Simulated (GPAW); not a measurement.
# Monolayer T-HfS2, strain -3 %: surface electronic structure, part 2 of 2

Wanted: the bands by layer, the work function or ionisation potential, and valence spectra of monolayer T-HfS2, strain -3 %. Spin–orbit coupling is left out of the bands unless a step names it.

GPAW 26.7.0; DFT, PBEsol, PAW datasets of GPAW, plane waves, scalar-relativistic.

So far, gap on the k-mesh (eV): step 2 (relaxation) 0.842.

### Step 3. Layer-resolved bands, DOS and potential

The main run: bands along the zone's path, the DOS and the planar potential.

Contents of run.py:

```python
import json
import numpy as np
from ase import Atoms
from ase.parallel import paropen
from gpaw import GPAW, PW, FermiDirac, Mixer, MixerDif, setup_paths

setup_paths.insert(0, '.')
atoms = Atoms(['S', 'Hf', 'S'],
              cell=[[3.530474, 0.0, 0.0], [-1.765237, 3.05748, 0.0], [0.0, 0.0, 17.858806]],
              scaled_positions=[[0.333334, 0.666668, 0.582797], [-0.0, -0.0, 0.5], [0.666666, 0.333332, 0.417203]],
              pbc=(True, True, True))
params = dict(mode=PW(420),
              xc='PBEsol',
              kpts={'size': (12, 12, 1), 'gamma': True},
              occupations=FermiDirac(0.02),
              nbands=-8,
              maxiter=200,
              txt='gs.txt',
              mixer=Mixer(0.05, 8, 80))
atoms.calc = calc = GPAW(**params)
atoms.get_potential_energy()
ef = calc.get_fermi_level()
nk, ns = len(calc.get_ibz_k_points()), calc.get_number_of_spins()
out = dict(free=atoms.get_potential_energy(force_consistent=True), ef=ef, nel=calc.get_number_of_electrons(), cell=atoms.cell[:], frac=atoms.get_scaled_positions(wrap=False),
           eig=[[calc.get_eigenvalues(k, s) for k in range(nk)] for s in range(ns)], forces=atoms.get_forces(apply_constraint=False))
out['v'] = calc.get_electrostatic_potential().mean(axis=(0, 1))
out['site_potential'] = calc.get_atomic_electrostatic_potentials()
dos = calc.dos(shift_fermi_level=False)
e = ef + np.arange(-30, 12, 0.05)
out['e'], out['dos'] = e - ef, dos.raw_dos(e, width=0.12)
kpts = [[0.333333, 0.333333, 0.0], [0.316667, 0.316667, 0.0], [0.3, 0.3, 0.0], [0.283333, 0.283333, 0.0], ..., [0.35, 0.3, 0.0]]  # list cut here
bands = calc.fixed_density(kpts=kpts, symmetry='off', txt='bands.txt', convergence={'bands': -2})
out['band_e'] = [[bands.get_eigenvalues(k, s) for k in range(len(kpts))] for s in range(ns)]
bands.write('bands.gpw', mode='all')
with paropen('out.json', 'w') as f:
    json.dump(out, f, default=lambda a: a.tolist())
```

Started as:

```sh
gpaw-setup -f PBEsol S > setup.log
gpaw-setup -f PBEsol Hf > setup.log
OMP_NUM_THREADS=1 mpirun -n 2 gpaw python run.py > run.log
```

Numbers of over 12 decimals in the logs are rounded to 6 here.

Output:

```text
__  _  _
 | _ |_)|_||  |
 |__||  | ||/\| - 26.7.0

units:  Angstrom and eV
cores:  2
OpenMP: True

Versions:

Paths:
        _gpaw.cpython-312-x86_64-linux-gnu.so

Git-hashes:

OMP_NUM_THREADS: 1

Environment variables:
  GPAW_CPUPY:          False
  GPAW_DEBUG:          False
  GPAW_MPI_BACKEND:    cgpaw
  GPAW_MPI_OPTIONS:    None
  GPAW_NO_C_EXTENSION: False
  GPAW_NO_GPU_MPI:     False
  GPAW_TRACE:          False
  GPAW_USE_GPUS:       False

Input parameters:
  mode=PW(ecut=420.0),
  kpts=MonkhorstPack(size=(12, 12, 1), gamma=True),
  maxiter=200,
  mixer=Pulay(name='pulay', nmaxold=8, beta=0.05, weight=80, sigma=0.015, g_ss=None),
  nbands=-8,
  occupations=Occupations(name='fermi-dirac', width=0.02, fixmagmom=False),
  xc=XC(name='PBEsol')

Diagonalizing LCAO Hamiltonian
Converting LCAO to pw mode

         S

       Hf
            S

Atoms  # Å, Bohr magnetons
|   | symbol |        x |        y |         z |    initial magnetic moments |
|---|--------|----------|----------|-----------|-----------------------------|
| 0 |      S | 0.000000 | 2.038324 | 10.408059 | ( 0.0000,  0.0000,  0.0000) |
| 1 |     Hf | 0.000000 | 0.000000 |  8.929403 | ( 0.0000,  0.0000,  0.0000) |
| 2 |      S | 1.765237 | 1.019156 |  7.450747 | ( 0.0000,  0.0000,  0.0000) |

Unit cell  # Å
| periodic |         x |        y |         z |   lengths |     angles |
|----------|-----------|----------|-----------|-----------|------------|
|      yes |  3.530474 | 0.000000 |  0.000000 |  3.530474 |  90.000000 |
|      yes | -1.765237 | 3.057480 |  0.000000 |  3.530474 |  90.000000 |
|      yes |  0.000000 | 0.000000 | 17.858806 | 17.858806 | 120.000001 |

Number of symmetries: 4
Symmetry operations  # r_c * U_cc + t_c -> r_c
|   | kind |            matrix            |
|---|------|------------------------------|
| 0 |  E   |  1, 0, 0,  0, 1, 0,  0, 0, 1 |
| 1 |  C2  |  1, 0, 0, -1,-1, 0,  0, 0,-1 |
| 2 |  σ   | -1, 0, 0,  1, 1, 0,  0, 0, 1 |
| 3 |  i   | -1, 0, 0,  0,-1, 0,  0, 0,-1 |

BZ-sampling:
  Number of BZ points: 144
  Number of IBZ points: 43

  Monkhorst-Pack size: [12, 12, 1]
  Monkhorst-Pack shift: [0.041667, 0.041667, 0.0]

K-points  # in reciprocal-cell coordinates
|     |                                coordinates |     weight |
|-----|--------------------------------------------|------------|
|   0 | ( -0.00000000,  -0.00000000,   0.00000000) | 0.00694444 |
|   1 | ( -0.00000000,   0.08333333,   0.00000000) | 0.01388889 |
|   2 | ( -0.00000000,   0.16666667,   0.00000000) | 0.01388889 |
|   3 | ( -0.00000000,   0.25000000,   0.00000000) | 0.01388889 |
|   4 | ( -0.00000000,   0.33333333,   0.00000000) | 0.01388889 |
|   5 | ( -0.00000000,   0.41666667,   0.00000000) | 0.01388889 |
|   6 | ( -0.00000000,   0.50000000,   0.00000000) | 0.00694444 |
|   7 | (  0.08333333,  -0.00000000,   0.00000000) | 0.02777778 |
|   8 | (  0.08333333,   0.08333333,   0.00000000) | 0.02777778 |
|   9 | (  0.08333333,   0.16666667,   0.00000000) | 0.02777778 |
| ... |                                            |            |
|  42 | (  0.50000000,   0.50000000,   0.00000000) | 0.01388889 |

Plane wave coefficients: 3792
Cutoff: 420.0 eV

Spin-components: 1 (collinear spins)
Bands:           20
Projectors:      16
Spin-degeneracy: 2
Datatype:        complex128

  Storage: CPU
  Wave functions: 51_751_360 bytes (25_875_680 per core)
  Projectors: 59_514_064 bytes (29_757_032 per core)

Parallelization:
  kpt:    2
  domain: 1
  band:   1

Density:
  Valence electrons: 24.0
  Components: 1
  Grid points: [18 18 90]
  Charge: 0.0  # |e|

Potential:
  Grid points: [18 18 90]

species:
  S:
    name:    Sulfur
    Z:       16.0
    valence: 6
    core:    10
    charge:  0.0  # [|e|]
    compensation charges:
      type: gauss
      rc: 0.24  # [Å]
      lmax: 2
    cutoffs:
      filter: 1.77  # [Å]
      core: 1.66  # [Å]
    projectors
    | kind |    occ | energy [eV] | rcut [Å] |
    |------|--------|-------------|----------|
    |   3s |  2.000 |     -17.192 |    0.974 |
    |   3p |  4.000 |      -6.978 |    0.979 |
    |    s |        |      10.020 |    0.974 |
    |    p |        |      20.234 |    0.979 |
    |    d |        |       0.000 |    0.900 |

    Using partial waves for S as LCAO basis

  Hf:
    name:    Hafnium
    Z:       72.0
    valence: 12
    core:    60
    charge:  0.0  # [|e|]
    compensation charges:
      type: gauss
      rc: 0.41  # [Å]
      lmax: 2
    cutoffs:
      filter: 2.36  # [Å]
      core: 4.02  # [Å]
    projectors
    | kind |    occ | energy [eV] | rcut [Å] |
    |------|--------|-------------|----------|
    |   5s |  2.000 |     -66.855 |    1.397 |
    |   6s |  2.000 |      -5.120 |    1.397 |
    |   5p |  6.000 |     -35.615 |    1.307 |
    |   6p |  0.000 |      -1.375 |    1.307 |
    |   5d |  2.000 |      -2.724 |    1.334 |
    |    d |        |      24.487 |    1.334 |

    Using partial waves for Hf as LCAO basis

Reference energy: -431442.773977  # eV

eigensolver:
  PPCG
  Converge bands: occupied
  niter=2

density mixing:
  Pulay-Mixer
  Linear mixing parameters: 0.05
  Old densities: 8
  Fourier metric: weight=80, sigma=0.015

occupation numbers:
  Fermi-Dirac:
    width: 0.0200  # eV

poisson solver:
  ecut: 3360.0  # eV

xc functional:
  name: PBEsol with 2 nearest neighbor stencil

Initialization done in: 3.404 s

convergence criteria:
- Maximum [total energy] change in last 3 cyles: 0.0005 eV / valence electron
- Maximum integral of absolute [dens]ity change: 0.0001 electrons / valence electron
- Maximum integral of absolute [eigenst]ate change: 4e-08 eV^2 / valence electron
maximum number of iterations: 200

SCF iterations
|iter     |     time |      energy | eigst |  dens |
|---------|----------|-------------|-------|-------|
|iter:   1|          |  -22.184380 | +0.01 |       |
|iter:   2|          |  -22.048458 | -1.54 | -1.05 |
|iter:   3|          |  -21.532491 | -1.37 | -1.10 |
|iter:   4|          |  -21.495299 | -2.23 | -1.41 |
|iter:   5|          |  -21.480575 | -2.19 | -1.51 |
|iter:   6|          |  -21.506531 | -2.44 | -1.73 |
|iter:   7|          |  -21.483573 | -2.72 | -1.89 |
|iter:   8|          |  -21.483511 | -3.96 | -2.72 |
|iter:   9|          |  -21.483131c| -4.16 | -2.78 |
|iter:  10|          |  -21.483144c| -4.96 | -3.44 |
|iter:  11|          |  -21.483139c| -5.61 | -3.55 |
|iter:  12|          |  -21.483139c| -6.14 | -4.07c|
|iter:  13|          |  -21.483139c| -6.67 | -4.43c|
|iter:  14|          |  -21.483139c| -7.09 | -4.63c|
|iter:  15|          |  -21.483139c| -7.54c| -5.41c|

Converged in 15 steps
SCF loop duration: 41.410 s (2.761 s/step)
Energy contributions relative to reference atoms: (reference = -431442.773977)

Energy contributions:
  Kinetic:          24.893265
  Coulomb:         -26.628102
  Zero:             -0.343627
  External:          0.000000
  Xc:              -19.404675
  Entropy:          -0.000000
  Spinorbit:         0.000000
  ----------------------------
  Free energy:     -21.483139
  Extrapolated:    -21.483139

dipole moment: (-6.415975, -11.112794, -0.000071)  # |e|*Ang

Fermi level: -1.759
Eigenvalues  # (at kpt = [-0.000, -0.000, 0.000])
| band index |      eig [eV] | occ [0-2] |
|------------|---------------|-----------|
|          0 |       -63.928 |     2.000 |
|        ... |               |           |
|          4 |       -15.385 |     2.000 |
|          5 |       -13.941 |     2.000 |
|          6 |        -6.730 |     2.000 |
|          7 |        -4.866 |     2.000 |
|          8 |        -4.866 |     2.000 |
|          9 |        -3.427 |     2.000 |
|         10 |        -2.196 |     2.000 |
|         11 |        -2.196 |     2.000 |
|         12 |        -0.265 |     0.000 |
|         13 |        -0.265 |     0.000 |
|         14 |         0.289 |     0.000 |
|         15 |         3.097 |     0.000 |
|         16 |         3.420 |     0.000 |
|         17 |         3.420 |     0.000 |
|         18 |         3.653 |     0.000 |
|         19 |         4.143 |     0.000 |

Gap: 0.852 eV
Transition (v -> c):
  (s=0, k=0, n=11, [-0.00, -0.00, 0.00]) -> (s=0, k=42, n=12, [0.50, 0.50, 0.00])
Direct/indirect transitions are different
Direct gap: 1.931 eV
Transition at: (s=0, k=0, n=11, [-0.00, -0.00, 0.00])

Forces  # eV/Ang
|       x |        y |        z |
|---------|----------|----------|
| 0.00000 | -0.00000 |  0.01050 |  # S    0
| 0.00000 |  0.00000 |  0.00000 |  # Hf   1
| 0.00000 |  0.00000 | -0.01050 |  # S    2

Force computation time: 0.156  # s
```

Elapsed: 1.7 min, on 2 MPI ranks of Intel Xeon at 2.80GHz (Skylake/Cascade Lake), shared host.

This step gave:

```
free energy                                                         : -21.48 eV
Fermi energy                                                        : -1.759 eV
gap on the k-mesh                                                   : 0.8521 eV
ionisation potential, upper face                                    : 6.147 eV
upper vacuum level less the lowest empty level (Kohn–Sham affinity) : 5.295 eV
ionisation potential, lower face                                    : 6.147 eV
```

A(k,E), total over k along the path and E. Zero: valence-band maximum.

Ten even steps from '_' (0.02 eV⁻¹) to '@' (2.94 eV⁻¹), each cell a mean:
```
____..--======****++==::::::========--______........________
__..--======--..________________....__..--**########==..____
====::______::==..________________::++##**--......::++%%**==
**++==::..____..----..______..::++##++..______________..--**
====++##**++==--::--++======****==..__________________..====
______..--==++**##%%%%@@%%%%##==..__________________::--..__
__________________....::::::..::--==--..__________--::______
____________________________________::--==========..________
______________________..--::________________________________
______________....::==%%##%%++--....________________________
________..--====**%%%%::..::##%%%%%%##==::::::::..__________
__..::====::::======::--==--::==::..--++####****##++--....__
@@%%++::--++++====..__......__..==::......::::::--++****%%@@
++**%%@@@@**==========**##**++==++##**++**##%%##%%%%@@%%##**
..::++====++++----==++==----++==--::==++==--======----++--..
@@##++==++##%%##==::..________..==****++====------====++##@@
**++++++++--..::====--::::::--====----==::__________..::++++
____....____________..::--::....________--==::....--==--..__
__________________________________________..::----::________
____________________________________________________________
____________________________________________________________
____________________________________________________________
```
Columns: k along the path (Å⁻¹) from 0 to 2.81; rows upwards: E (eV) from -7.26 to 5.15.

A(k,E), top over k along the path and E. Zero: valence-band maximum.

Ten even steps from '0' (0.00 eV⁻¹) to '9' (0.92 eV⁻¹), each cell a mean:
```
001233455542224444200000000000
000111100000000010001211111000
210000121000000001342000001332
332100002210000244200000000013
123443321234334420000000000021
000112344444443210000000001200
000000000001111122210000021000
000000000000000000122333310000
000000000002320000000000000000
000000011259896311000000000000
000013457993127888743222100000
112442244423432422367766753211
986335544100000142111222356689
678996444334543347556777789876
125444532332223322454344433531
875446763100000135544443344578
655542113322112332332000001256
001100000012221000002321123310
000000000000000000000023210000
000000000000000000000000000000
000000000000000000000000000000
000000000000000000000000000000
```
Columns: k along the path (Å⁻¹) from 0 to 2.81; rows upwards: E (eV) from -7.26 to 5.15.

A(k,E), middle over k along the path and E. Zero: valence-band maximum.

Ten even steps from '0' (0.00 eV⁻¹) to '9' (1.75 eV⁻¹), each cell a mean:
```
001122222210001222100012110000
014554200000000000013699984100
442100221000000001366321136864
543100002200000135410000000135
344443221221112431000000000133
000123344566665310000000001200
000000000001211122100000011000
000000000000000000112222100000
000000000000000000000000000000
000000000001000000000000000000
000000001210001111110000000000
000100011001110000011111111000
221001111000000000000000111222
222321111223332222212222233222
001112111222122211121111111100
221123442100000023211100001122
111111012221112222221000000011
000000000011211000001100011100
000000000000000000000011100000
000000000000000000000000000000
000000000000000000000000000000
000000000000000000000000000000
```
Columns: k along the path (Å⁻¹) from 0 to 2.81; rows upwards: E (eV) from -7.26 to 5.15.

Peaks of A(k,E) at the labelled points: for each region the eleven nearest the zero at most, each over 6 % of that point's highest, and the highest may be left out; weight and spread sum the levels within three half widths or 0.3 eV, so near peaks share levels. Peaks of the spectral function, the first 40 of 53 rows:

```csv
point,weight on,E (eV),A (1/eV),weight near the peak,rms spread of levels (eV)
K,total,-3.78,4.954,3,0.109
K,total,-2.14,5.94,3,0.044
K,total,2.84,2.358,1,0
K,total,3.48,4.379,2,0
K,top,-3.78,1.492,0.922,0.11
K,top,-2.12,1.942,0.99,0.045
K,top,2.86,0.285,0.113,0
K,top,3.48,0.781,0.359,0
K,middle,-3.78,0.886,0.497,0.099
K,middle,-2.16,1.255,0.597,0.022
K,middle,2.84,1.331,0.575,0
K,middle,3.48,2.126,0.968,0
Γ,total,-4.54,2.154,1,0
Γ,total,-2.66,4.292,2,0
Γ,total,-1.22,2.244,1,0
Γ,total,0,4.327,2,0
Γ,total,1.94,4.432,2,0
Γ,total,2.48,2.453,1,0
Γ,top,-4.54,0.564,0.262,0
Γ,top,-2.66,0.958,0.444,0
Γ,top,-1.22,0.668,0.298,0
Γ,top,0,1.655,0.771,0
Γ,top,1.94,0.533,0.224,0
Γ,top,2.48,0.655,0.287,0
Γ,middle,-4.54,0.843,0.393,0
Γ,middle,-2.66,1.42,0.665,0
Γ,middle,-1.22,0.412,0.183,0
Γ,middle,0,0.25,0.106,0
Γ,middle,1.94,2.228,1.037,0
Γ,middle,2.48,0.525,0.172,0
M,total,-5.16,2.153,1,0
M,total,-3.36,2.339,1,0
M,total,-2.62,3.891,2,0.055
M,total,-1.54,2.424,1,0
M,total,-1.08,2.387,1,0
M,total,0.86,2.166,1,0
M,total,4.32,2.904,2,0.11
M,total,4.48,2.912,2,0.11
M,top,-5.16,0.607,0.281,0
M,top,-3.36,0.83,0.362,0
```

From the valence-band maximum. Table of planar mean, electrostatic potential by z:

```csv
z (Å),"planar mean, electrostatic potential (eV)"
0,6.15
1,6.15
2,6.15
3,6.15
4,6.15
5,6.13
6,5.74
7,-3.19
8,-6.19
9,-17.7
10,-7.77
11,-0.0858
12,5.89
13,6.14
14,6.15
15,6.15
16,6.15
17,6.15
```

The DOS has structure finer than the step of the table below, so its rows give means over 1 eV, whole bins alone (the curve runs from -14.4 to 5.49 eV). Peaks (eV: height): -11.7: 7.04, -3.6: 4.96, -2.5: 7.06, -1.5: 4.43, 3.5: 2.56, 4.1: 3.14, 4.4: 3.73.

Table of DOS by E, zero at the valence-band maximum; means over each step:

```
E (eV)  DOS (states/eV/cell)
   -13                 0.447
   -12                  3.06
   -11                 0.498
   -10                     0
    -9                     0
    -8                     0
    -7                     0
    -6                1.0e-5
    -5                 0.696
    -4                  2.56
    -3                  3.23
    -2                  2.85
    -1                  2.51
     0                 0.144
     1                 0.675
     2                  1.44
     3                  1.56
     4                  2.19
```

Electrostatic potential energy averaged over the atom's compensation charge by atom:

```
atom  electrostatic potential energy averaged over the atom's compensation charge (eV)
  S1                                                                              -188
 Hf2                                                                               -96
  S3                                                                              -188
```

States with weight above 0.08 nearest the zero at K of the zone, within the window kept, -5.2 to 5.2 eV (levels that the program groups as degenerate share a row):

```csv
E (eV),"weight, total","weight, top","weight, middle"
-4.00,1.00,0.33,0.12
-3.77,2.00,0.59,0.37
-2.16,2.00,0.58,0.56
-2.07,1.00,0.41,0.04
2.84,1.00,0.11,0.57
3.48,2.00,0.36,0.97
```

States with weight above 0.08 nearest the zero at Γ of the zone, within the window kept, -5.2 to 5.2 eV (levels that the program groups as degenerate share a row):

| E (eV) | weight, total | weight, top | weight, middle |
| --- | --- | --- | --- |
| -4.53 | 1.00 | 0.26 | 0.39 |
| -2.67 | 2.00 | 0.44 | 0.67 |
| -1.23 | 1.00 | 0.30 | 0.18 |
| 0.00 | 2.00 | 0.77 | 0.10 |
| 1.93 | 2.00 | 0.22 | 1.04 |
| 2.48 | 1.00 | 0.29 | 0.17 |

States with weight above 0.08 nearest the zero at M of the zone, within the window kept, -5.2 to 5.2 eV (levels that the program groups as degenerate share a row):

```csv
E (eV),"weight, total","weight, top","weight, middle"
-5.15,1.00,0.28,0.22
-3.36,1.00,0.36,0.12
-2.69,1.00,0.29,0.29
-2.58,1.00,0.29,0.17
-1.55,1.00,0.31,0.22
-1.08,1.00,0.36,0.09
0.85,1.00,0.24,0.29
4.29,1.00,0.03,0.81
4.51,1.00,0.05,0.72
```

The largest force component on a free atom is 0.011 eV/Å, so the atoms are at rest for these settings too.

### Step 4. Outcome

```yaml
ionisation_potential: 6.15 eV
electron_affinity_kohn_sham: 5.29 eV
```

What this shows: The valence top of monolayer T-HfS2, strain -3 % lies 6.15 eV below the vacuum and the lowest empty level 5.29 eV. The gap on the path is indirect, from Γ to M. The structure comes from a computed Materials Project entry, not from a measurement. The strain counts from the parent's lattice, not from this functional's own. Spin–orbit coupling is left out, which matters for the heavy atoms here. The affinity uses the Kohn–Sham gap, which is too small, so the true affinity is lower and the true ionisation potential usually higher.

[Logs are printed without paths, hosts, clocks, repeated set-up lines and the standing remarks that a program may print on its own settings, such as how far it seeks lower states.]

[Hosts, paths, dates, database ids (printed as entryN), source tags and the programs' standing remarks are cut or masked in the printed files.]

[Maps of the electrostatic potential energy from the unnamed code leave out the sawtooth potential of an applied field or a dipole correction, so their vacuum need not be flat; work functions include it.]
